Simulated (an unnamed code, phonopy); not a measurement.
```
! title: ZnO (zincite, P6_3mc): a volume series of phonon spectra
! method: DFT LDA, scalar-relativistic, plane waves, PAW
! program: the unnamed code and phonopy 4.10.0
! settings of one run: cutoff 420 eV, 9×9×6 k-mesh, fixed occupations, 3×3×2 q-mesh
! cost: 14 runs, 25 min in all on 4 threads of Arm Neoverse V2, shared host (the runs of this entry)
! notes: The program’s warnings: field response mesh resolution and phonon interpolation lacks quadrupole term. The log warns that the k-mesh is coarse for the response calculation and asks for a check on a denser one.
! volume expansion coefficient at 300 K: 10.54 1e-6/K
! isothermal bulk modulus at 300 K: 152.4 GPa
! C_P at 300 K: 19.96 J/mol-atom/K
! Grüneisen parameter at 300 K: 0.555
! mean mode Grüneisen parameter at 300 K: 0.503
CELL_PARAMETERS angstrom
3.18689 0.00000 0.00000
-1.59344 2.75993 0.00000
0.00000 0.00000 5.15271
ATOMIC_POSITIONS crystal
Zn 0.33333 0.66667 0.50032
Zn 0.66667 0.33333 0.00032
O 0.66667 0.33333 0.37869
O 0.33333 0.66667 0.87869
```

[Logs are printed without paths, hosts, clocks, repeated set-up lines and the standing remarks that a program may print on its own settings, such as how far it seeks lower states.]

[Hosts, paths, dates, database ids (printed as entryN), source tags and the programs' standing remarks are cut or masked in the printed files.]

[A step with changed settings may run another functional than the one named; its input shows which.]
